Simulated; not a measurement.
## FeClO: which magnetic order is lowest

Wanted: the moments of FeClO and the energy of each order that was tried.

Main program and level: unnamed code; PBEsol with U = 4.5 eV on Fe d; plane-wave spin-polarised DFT, collinear, default PAW files, self-consistent single point.

Report form: the programs' logs are mostly left out.

In doubt: warnings of the run leave room for a lower electronic state (step 2), so energies may not be the lowest and differences between runs may mislead.

**1. Set-up**

It takes space group Pmmn (No. 59, orthorhombic). Conventional cell: a = 3.302 Å, b = 3.780 Å, c = 7.917 Å, α = 90.00°, β = 90.00°, γ = 90.00°. Nearest to Fe lie 4 O at 1.96 to 2.10 Å and 2 Cl at 2.37 Å. Nearest to Cl lie 2 Fe at 2.37 Å. O has 4 Fe at 1.96 to 2.10 Å nearest. Farther neighbours and most contacts between anions are not listed.

**2. Run 1 (ferro ++)**

The first start has every moment pointing the same way.

The input, input.yaml:

```yaml
crystal:
  lattice:
    - [3.302, 0.0, 0.0]
    - [0.0, 3.78, 0.0]
    - [0.0, 0.0, 7.917]
  atoms:
    - { symbol: Fe, position: [0.5, 0.0, 0.11568], spin: 4.0 }
    - { symbol: Fe, position: [0.0, 0.5, 0.88432], spin: 4.0 }
    - { symbol: Cl, position: [0.0, 0.0, 0.33003] }
    - { symbol: Cl, position: [0.5, 0.5, 0.66997] }
    - { symbol: O, position: [0.0, 0.0, 0.95168] }
    - { symbol: O, position: [0.5, 0.5, 0.04832] }
magnetization:
  spin_polarized: true
kpoints:
  mp_grid: { grid: [10, 8, 4] }
hamiltonian:
  xc: pbesol
  hubbard: { sites: [{ species: Fe, l: d, u_eff: 4.5 }] }
scf:
  occupations: { method: fermi_dirac, width: 0.1 }
checkpoint:
  write: ground.run
  compress: false
  write_wavefunctions: false
  write_every: 100000
```

On the command line:

```bash
> dft run input.yaml --threads 8 --pin off --max-ram 15360MiB --backend cpu --events-out ev --progress --plain --runs-dir out
```

Wall time 6.2 s (8 threads of Arm Neoverse V2, shared host); peak memory 0.94 GiB; 46 s of CPU time.

Site moment by atom:

```csv
atom,site moment (μB)
Fe1,3.86
Fe2,3.86
Cl3,0.20
Cl4,0.20
O5,0.41
O6,0.41
```

The run ends ferromagnetic, with moments up to 3.86 μB.

**3. Start 2: antiferro q=(1/2,0,0) +−+−**

Wavevectors q are in fractions of the reciprocal vectors of the first cell as typed.

Opposed moments come next; the k mesh has the same density, so that energies compare.

To compare like with like, the orbital state of the lowest run so far is carried over.

This order needs a doubled cell of 12 atoms.

The input, input.yaml:

```yaml
crystal:
  lattice:
    - [6.604, 0.0, 0.0]
    - [0.0, 3.78, 0.0]
    - [0.0, 0.0, 7.917]
  atoms:
    - { symbol: Fe, position: [0.25, 0.0, 0.11568], spin: 4.0 }
    - { symbol: Fe, position: [0.75, 0.0, 0.11568], spin: -4.0 }
    - { symbol: Fe, position: [0.0, 0.5, 0.88432], spin: 4.0 }
    - { symbol: Fe, position: [0.5, 0.5, 0.88432], spin: -4.0 }
    - { symbol: Cl, position: [0.0, 0.0, 0.33003] }
    - { symbol: Cl, position: [0.5, 0.0, 0.33003] }
    - { symbol: Cl, position: [0.25, 0.5, 0.66997] }
    - { symbol: Cl, position: [0.75, 0.5, 0.66997] }
    - { symbol: O, position: [0.0, 0.0, 0.95168] }
    - { symbol: O, position: [0.5, 0.0, 0.95168] }
    - { symbol: O, position: [0.25, 0.5, 0.04832] }
    - { symbol: O, position: [0.75, 0.5, 0.04832] }
magnetization:
  spin_polarized: true
kpoints:
  mp_grid: { grid: [5, 8, 4] }
hamiltonian:
  xc: pbesol
  hubbard:
    occupation_matrices:
      a0_more:
        matrix:
          - [0.9971, 0.0, 0.0, -0.0015, 0.0]
          - [0.0, 0.9963, 0.0, 0.0, 0.0]
          - [0.0, 0.0, 0.9972, 0.0, 0.0]
          - [-0.0015, 0.0, 0.0, 0.9953, 0.0]
          - [0.0, 0.0, 0.0, 0.0, 0.998]
      a0_less:
        matrix:
          - [0.113, 0.0, 0.0, 0.0824, 0.0]
          - [0.0, 0.3118, 0.0, 0.0, 0.0]
          - [0.0, 0.0, 0.0983, 0.0, 0.0]
          - [0.0824, 0.0, 0.0, 0.2379, 0.0]
          - [0.0, 0.0, 0.0, 0.0, 0.0831]
      a1_more:
        matrix:
          - [0.9971, 0.0, 0.0, -0.0015, 0.0]
          - [0.0, 0.9963, 0.0, 0.0, 0.0]
          - [0.0, 0.0, 0.9972, 0.0, 0.0]
          - [-0.0015, 0.0, 0.0, 0.9953, 0.0]
          - [0.0, 0.0, 0.0, 0.0, 0.998]
      a1_less:
        matrix:
          - [0.113, 0.0, 0.0, 0.0824, 0.0]
          - [0.0, 0.3118, 0.0, 0.0, 0.0]
          - [0.0, 0.0, 0.0983, 0.0, 0.0]
          - [0.0824, 0.0, 0.0, 0.2379, 0.0]
          - [0.0, 0.0, 0.0, 0.0, 0.0831]
    sites:
      - { site: 0, l: d, u_eff: 4.5, starting_ns: [{ spin: up, occupation_matrix: a0_more }, { spin: down, occupation_matrix: a0_less }] }
      - { site: 1, l: d, u_eff: 4.5, starting_ns: [{ spin: up, occupation_matrix: a0_less }, { spin: down, occupation_matrix: a0_more }] }
      - { site: 2, l: d, u_eff: 4.5, starting_ns: [{ spin: up, occupation_matrix: a1_more }, { spin: down, occupation_matrix: a1_less }] }
      - { site: 3, l: d, u_eff: 4.5, starting_ns: [{ spin: up, occupation_matrix: a1_less }, { spin: down, occupation_matrix: a1_more }] }
scf:
  occupations: { method: fermi_dirac, width: 0.1 }
  lower_state_search: "off"
checkpoint:
  write: ground.run
  compress: false
  write_wavefunctions: false
  write_every: 100000
```

The job ended after 21 s (8 threads; peak memory 1.9 GiB).

Site moment by atom:

```csv
atom,site moment (μB)
Fe1,3.84
Fe2,-3.84
Fe3,3.84
Fe4,-3.84
Cl5,0.00
Cl6,0.00
Cl7,0.00
Cl8,0.00
O9,0.19
O10,-0.19
O11,0.19
O12,-0.19
```

The run ends antiferromagnetic, with moments up to 3.84 μB, 16.5 meV an atom below the first run in free energy.

**4. Order 3, typed as antiferro q=(1/2,1/2,0) +−+−**

A self-consistent run from these starting moments shows which magnetic state they lead to.

The shells start from the occupation matrices of the lowest run so far, in the hope that the orders share one orbital state.

The cell is doubled to 12 atoms to hold this order.

This run holds the same structure in another cell (b 3.780 → 5.019 Å, γ 90.0 → 48.9°).

The input, input.yaml:

```yaml
crystal:
  lattice:
    - [6.604, 0.0, 0.0]
    - [3.302, 3.78, 0.0]
    - [0.0, 0.0, 7.917]
  atoms:
    - { symbol: Fe, position: [0.25, 0.0, 0.11568], spin: 4.0 }
    - { symbol: Fe, position: [0.75, 0.0, 0.11568], spin: -4.0 }
    - { symbol: Fe, position: [0.75, 0.5, 0.88432], spin: 4.0 }
    - { symbol: Fe, position: [0.25, 0.5, 0.88432], spin: -4.0 }
    - { symbol: Cl, position: [0.0, 0.0, 0.33003] }
    - { symbol: Cl, position: [0.5, 0.0, 0.33003] }
    - { symbol: Cl, position: [0.0, 0.5, 0.66997] }
    - { symbol: Cl, position: [0.5, 0.5, 0.66997] }
    - { symbol: O, position: [0.0, 0.0, 0.95168] }
    - { symbol: O, position: [0.5, 0.0, 0.95168] }
    - { symbol: O, position: [0.0, 0.5, 0.04832] }
    - { symbol: O, position: [0.5, 0.5, 0.04832] }
magnetization:
  spin_polarized: true
kpoints:
  mp_grid: { grid: [6, 8, 4] }
hamiltonian:
  xc: pbesol
  hubbard:
    occupation_matrices:
      a0_more:
        matrix:
          - [0.9962, 0.0001, 0.0, -0.003, 0.0]
          - [0.0001, 0.9948, 0.0, -0.0004, 0.0]
          - [0.0, 0.0, 0.9968, 0.0, -0.0001]
          - [-0.003, -0.0004, 0.0, 0.9929, 0.0]
          - [0.0, 0.0, -0.0001, 0.0, 0.9977]
      a0_less:
        matrix:
          - [0.1241, -0.0013, 0.0, 0.0821, 0.0]
          - [-0.0013, 0.3079, 0.0, 0.0046, 0.0]
          - [0.0, 0.0, 0.1002, 0.0, 0.0042]
          - [0.0821, 0.0046, 0.0, 0.2435, 0.0]
          - [0.0, 0.0, 0.0042, 0.0, 0.0871]
      a1_more:
        matrix:
          - [0.9962, 0.0001, 0.0, -0.003, 0.0]
          - [0.0001, 0.9948, 0.0, -0.0004, 0.0]
          - [0.0, 0.0, 0.9968, 0.0, -0.0001]
          - [-0.003, -0.0004, 0.0, 0.9929, 0.0]
          - [0.0, 0.0, -0.0001, 0.0, 0.9977]
      a1_less:
        matrix:
          - [0.1241, -0.0013, 0.0, 0.0821, 0.0]
          - [-0.0013, 0.3079, 0.0, 0.0046, 0.0]
          - [0.0, 0.0, 0.1002, 0.0, 0.0042]
          - [0.0821, 0.0046, 0.0, 0.2435, 0.0]
          - [0.0, 0.0, 0.0042, 0.0, 0.0871]
    sites:
      - { site: 0, l: d, u_eff: 4.5, starting_ns: [{ spin: up, occupation_matrix: a0_more }, { spin: down, occupation_matrix: a0_less }] }
      - { site: 1, l: d, u_eff: 4.5, starting_ns: [{ spin: up, occupation_matrix: a0_less }, { spin: down, occupation_matrix: a0_more }] }
      - { site: 2, l: d, u_eff: 4.5, starting_ns: [{ spin: up, occupation_matrix: a1_more }, { spin: down, occupation_matrix: a1_less }] }
      - { site: 3, l: d, u_eff: 4.5, starting_ns: [{ spin: up, occupation_matrix: a1_less }, { spin: down, occupation_matrix: a1_more }] }
scf:
  occupations: { method: fermi_dirac, width: 0.1 }
  lower_state_search: "off"
checkpoint:
  write: ground.run
  compress: false
  write_wavefunctions: false
  write_every: 100000
```

The job ended after 33 s (8 threads; peak memory 2.8 GiB; 4.4 min of CPU time).

Site moment by atom:

```csv
atom,site moment (μB)
Fe1,3.80
Fe2,-3.80
Fe3,3.80
Fe4,-3.80
Cl5,0.00
Cl6,0.00
Cl7,0.00
Cl8,0.00
O9,0.00
O10,0.00
O11,0.00
O12,0.00
```

The run ends antiferromagnetic, with moments up to 3.80 μB, 49.5 meV an atom below the first run in free energy.

**5. Order 4, typed as antiferro +−**

The density is converged from the given moments; the state reached depends on that start.

To compare like with like, the orbital state of the lowest run so far is carried over.

The input, input.yaml:

```yaml
crystal:
  lattice:
    - [3.302, 0.0, 0.0]
    - [0.0, 3.78, 0.0]
    - [0.0, 0.0, 7.917]
  atoms:
    - { symbol: Fe, position: [0.5, 0.0, 0.11568], spin: 4.0 }
    - { symbol: Fe, position: [0.0, 0.5, 0.88432], spin: -4.0 }
    - { symbol: Cl, position: [0.0, 0.0, 0.33003] }
    - { symbol: Cl, position: [0.5, 0.5, 0.66997] }
    - { symbol: O, position: [0.0, 0.0, 0.95168] }
    - { symbol: O, position: [0.5, 0.5, 0.04832] }
magnetization:
  spin_polarized: true
kpoints:
  mp_grid: { grid: [10, 8, 4] }
hamiltonian:
  xc: pbesol
  hubbard:
    occupation_matrices:
      a0_more:
        matrix:
          - [0.9956, 0.0, 0.0, -0.0044, -0.0001]
          - [0.0, 0.9948, 0.0, 0.0, 0.0]
          - [0.0, 0.0, 0.9956, 0.0, 0.0]
          - [-0.0044, 0.0, 0.0, 0.9893, -0.0001]
          - [-0.0001, 0.0, 0.0, -0.0001, 0.9975]
      a0_less:
        matrix:
          - [0.1143, 0.0, 0.0, 0.0837, 0.003]
          - [0.0, 0.2954, 0.0052, 0.0, 0.0]
          - [0.0, 0.0052, 0.1358, 0.0, 0.0]
          - [0.0837, 0.0, 0.0, 0.2627, 0.0048]
          - [0.003, 0.0, 0.0, 0.0048, 0.0833]
      a1_more:
        matrix:
          - [0.9956, 0.0, 0.0, -0.0044, -0.0001]
          - [0.0, 0.9948, 0.0, 0.0, 0.0]
          - [0.0, 0.0, 0.9956, 0.0, 0.0]
          - [-0.0044, 0.0, 0.0, 0.9893, -0.0001]
          - [-0.0001, 0.0, 0.0, -0.0001, 0.9975]
      a1_less:
        matrix:
          - [0.1143, 0.0, 0.0, 0.0837, 0.003]
          - [0.0, 0.2954, 0.0052, 0.0, 0.0]
          - [0.0, 0.0052, 0.1358, 0.0, 0.0]
          - [0.0837, 0.0, 0.0, 0.2627, 0.0048]
          - [0.003, 0.0, 0.0, 0.0048, 0.0833]
    sites:
      - { site: 0, l: d, u_eff: 4.5, starting_ns: [{ spin: up, occupation_matrix: a0_more }, { spin: down, occupation_matrix: a0_less }] }
      - { site: 1, l: d, u_eff: 4.5, starting_ns: [{ spin: up, occupation_matrix: a1_less }, { spin: down, occupation_matrix: a1_more }] }
scf:
  occupations: { method: fermi_dirac, width: 0.1 }
  lower_state_search: "off"
checkpoint:
  write: ground.run
  compress: false
  write_wavefunctions: false
  write_every: 100000
```

The job ended after 14 s (8 threads; peak memory 1.1 GiB).

The run ends antiferromagnetic, with moments up to 3.83 μB, 18.0 meV an atom below the first run in free energy.

**6. Run 5 (antiferro q=(0,1/2,0) +−+−)**

The shells start from the occupation matrices of the lowest run so far, in the hope that the orders share one orbital state.

The cell is doubled to 12 atoms to hold this order.

input.yaml, as its differences from that of step 5:

```diff
@@ -3,3 +3,3 @@
     - [3.302, 0.0, 0.0]
-    - [0.0, 3.78, 0.0]
+    - [0.0, 7.56, 0.0]
     - [0.0, 0.0, 7.917]
@@ -7,7 +7,13 @@
     - { symbol: Fe, position: [0.5, 0.0, 0.11568], spin: 4.0 }
-    - { symbol: Fe, position: [0.0, 0.5, 0.88432], spin: -4.0 }
+    - { symbol: Fe, position: [0.5, 0.5, 0.11568], spin: -4.0 }
+    - { symbol: Fe, position: [0.0, 0.25, 0.88432], spin: 4.0 }
+    - { symbol: Fe, position: [0.0, 0.75, 0.88432], spin: -4.0 }
     - { symbol: Cl, position: [0.0, 0.0, 0.33003] }
-    - { symbol: Cl, position: [0.5, 0.5, 0.66997] }
+    - { symbol: Cl, position: [0.0, 0.5, 0.33003] }
+    - { symbol: Cl, position: [0.5, 0.25, 0.66997] }
+    - { symbol: Cl, position: [0.5, 0.75, 0.66997] }
     - { symbol: O, position: [0.0, 0.0, 0.95168] }
-    - { symbol: O, position: [0.5, 0.5, 0.04832] }
+    - { symbol: O, position: [0.0, 0.5, 0.95168] }
+    - { symbol: O, position: [0.5, 0.25, 0.04832] }
+    - { symbol: O, position: [0.5, 0.75, 0.04832] }
 magnetization:
@@ -15,3 +21,3 @@
 kpoints:
-  mp_grid: { grid: [10, 8, 4] }
+  mp_grid: { grid: [10, 4, 4] }
 hamiltonian:
@@ -50,3 +56,5 @@
       - { site: 0, l: d, u_eff: 4.5, starting_ns: [{ spin: up, occupation_matrix: a0_more }, { spin: down, occupation_matrix: a0_less }] }
-      - { site: 1, l: d, u_eff: 4.5, starting_ns: [{ spin: up, occupation_matrix: a1_less }, { spin: down, occupation_matrix: a1_more }] }
+      - { site: 1, l: d, u_eff: 4.5, starting_ns: [{ spin: up, occupation_matrix: a0_less }, { spin: down, occupation_matrix: a0_more }] }
+      - { site: 2, l: d, u_eff: 4.5, starting_ns: [{ spin: up, occupation_matrix: a1_more }, { spin: down, occupation_matrix: a1_less }] }
+      - { site: 3, l: d, u_eff: 4.5, starting_ns: [{ spin: up, occupation_matrix: a1_less }, { spin: down, occupation_matrix: a1_more }] }
 scf:
```

The job ended after 15 s (8 threads; peak memory 2.3 GiB; 2 min of CPU time).

The run ends antiferromagnetic, with moments up to 3.80 μB, 48.2 meV an atom below the first run in free energy.

**7. Run 6 (antiferro q=(1/2,0,0) +−+−)**

The same order again, its shells started from the orbital state of the lowest run.

input.yaml, the sections that differ from step 6:

```yaml
crystal:
  lattice:
    - [6.604, 0.0, 0.0]
    - [0.0, 3.78, 0.0]
    - [0.0, 0.0, 7.917]
  atoms:
    - { symbol: Fe, position: [0.25, 0.0, 0.11568], spin: 4.0 }
    - { symbol: Fe, position: [0.75, 0.0, 0.11568], spin: -4.0 }
    - { symbol: Fe, position: [0.0, 0.5, 0.88432], spin: 4.0 }
    - { symbol: Fe, position: [0.5, 0.5, 0.88432], spin: -4.0 }
    - { symbol: Cl, position: [0.0, 0.0, 0.33003] }
    - { symbol: Cl, position: [0.5, 0.0, 0.33003] }
    - { symbol: Cl, position: [0.25, 0.5, 0.66997] }
    - { symbol: Cl, position: [0.75, 0.5, 0.66997] }
    - { symbol: O, position: [0.0, 0.0, 0.95168] }
    - { symbol: O, position: [0.5, 0.0, 0.95168] }
    - { symbol: O, position: [0.25, 0.5, 0.04832] }
    - { symbol: O, position: [0.75, 0.5, 0.04832] }
kpoints:
  mp_grid: { grid: [5, 8, 4] }
# magnetization, hamiltonian, scf, checkpoint: as in step 6
```

The job ended after 31 s (8 threads; peak memory 2.4 GiB).

The run ends antiferromagnetic, with moments up to 3.84 μB, 16.5 meV an atom below the first run in free energy.

It ends on the same state as the earlier run of this order.

**8. Start 7: ferro ++**

The same order again, its shells started from the orbital state of the lowest run.

The input, input.yaml:

```yaml
crystal:
  lattice:
    - [3.302, 0.0, 0.0]
    - [0.0, 3.78, 0.0]
    - [0.0, 0.0, 7.917]
  atoms:
    - { symbol: Fe, position: [0.5, 0.0, 0.11568], spin: 4.0 }
    - { symbol: Fe, position: [0.0, 0.5, 0.88432], spin: 4.0 }
    - { symbol: Cl, position: [0.0, 0.0, 0.33003] }
    - { symbol: Cl, position: [0.5, 0.5, 0.66997] }
    - { symbol: O, position: [0.0, 0.0, 0.95168] }
    - { symbol: O, position: [0.5, 0.5, 0.04832] }
magnetization:
  spin_polarized: true
kpoints:
  mp_grid: { grid: [10, 8, 4] }
hamiltonian:
  xc: pbesol
  hubbard:
    occupation_matrices:
      a0_more:
        matrix:
          - [0.9956, 0.0, 0.0, -0.0044, -0.0001]
          - [0.0, 0.9948, 0.0, 0.0, 0.0]
          - [0.0, 0.0, 0.9956, 0.0, 0.0]
          - [-0.0044, 0.0, 0.0, 0.9893, -0.0001]
          - [-0.0001, 0.0, 0.0, -0.0001, 0.9975]
      a0_less:
        matrix:
          - [0.1143, 0.0, 0.0, 0.0837, 0.003]
          - [0.0, 0.2954, 0.0052, 0.0, 0.0]
          - [0.0, 0.0052, 0.1358, 0.0, 0.0]
          - [0.0837, 0.0, 0.0, 0.2627, 0.0048]
          - [0.003, 0.0, 0.0, 0.0048, 0.0833]
      a1_more:
        matrix:
          - [0.9956, 0.0, 0.0, -0.0044, -0.0001]
          - [0.0, 0.9948, 0.0, 0.0, 0.0]
          - [0.0, 0.0, 0.9956, 0.0, 0.0]
          - [-0.0044, 0.0, 0.0, 0.9893, -0.0001]
          - [-0.0001, 0.0, 0.0, -0.0001, 0.9975]
      a1_less:
        matrix:
          - [0.1143, 0.0, 0.0, 0.0837, 0.003]
          - [0.0, 0.2954, 0.0052, 0.0, 0.0]
          - [0.0, 0.0052, 0.1358, 0.0, 0.0]
          - [0.0837, 0.0, 0.0, 0.2627, 0.0048]
          - [0.003, 0.0, 0.0, 0.0048, 0.0833]
    sites:
      - { site: 0, l: d, u_eff: 4.5, starting_ns: [{ spin: up, occupation_matrix: a0_more }, { spin: down, occupation_matrix: a0_less }] }
      - { site: 1, l: d, u_eff: 4.5, starting_ns: [{ spin: up, occupation_matrix: a1_more }, { spin: down, occupation_matrix: a1_less }] }
scf:
  occupations: { method: fermi_dirac, width: 0.1 }
  lower_state_search: "off"
checkpoint:
  write: ground.run
  compress: false
  write_wavefunctions: false
  write_every: 100000
```

The job ended after 8 s (8 threads; peak memory 1.1 GiB).

The run ends ferromagnetic, with moments up to 3.86 μB.

It ends on the same state as the earlier run of this order.

**9. The states side by side**

Lowest of the starts tried; no proof of the ground state. Ranking, by row:

```csv
typed order,final state,order kept,energy over the lowest (meV an atom),energy (meV a magnetic atom),largest moment (μB),net moment (μB a cell),atoms
"antiferro q=(1/2,1/2,0) +-+-",antiferromagnetic,yes,0,0,3.796,0,12
"antiferro q=(0,1/2,0) +-+-",antiferromagnetic,yes,1.34,4.021,3.799,0,12
antiferro +-,antiferromagnetic,yes,31.53,94.6,3.831,0,6
"antiferro q=(1/2,0,0) +-+-",antiferromagnetic,yes,33.03,99.08,3.836,0,12
ferro ++,ferromagnetic,yes,49.51,148.5,3.864,9.999,6
```

**10. Results**

* lowest state found: antiferromagnetic (typed antiferro q=(1/2,1/2,0) +−+−)
* largest site moment in that state: 3.80 μB
* net moment a cell in that state: 0 μB
* next state: antiferromagnetic, 4.02 meV a magnetic atom higher

Of the runs that finished, the antiferromagnetic state from the start «antiferro q=(1/2,1/2,0) +−+−» lies lowest, with moments up to 3.80 μB, 4.0 meV a magnetic atom below the next, another antiferromagnetic state. The moments on Fe change by no more than 2 % between the orders, so they keep their size.

To bear in mind: The k meshes of the cells are not all equivalent, which blurs small differences. Only 5 distinct end states were reached, which is no proof of the ground state: further patterns and wavevectors are not in the ranking. The cell is a database entry; whether it is the phase that this substance takes at low temperature was not checked, so the results belong to this structure alone. The program's own search for lower states was off in the run that this rests on.

[Logs and program files are shortened in this print: banners, set-up blocks, solver, clock and traceback lines can be left out without a mark of their own.]

[Logs are printed without paths, hosts, clocks, repeated set-up lines and the standing remarks that a program may print on its own settings, such as how far it seeks lower states.]

[Hosts, paths, dates, database ids (printed as entryN), source tags and the programs' standing remarks are cut or masked in the printed files.]

[Where a cell is said to come from a database of computed structures, the database is the Materials Project.]
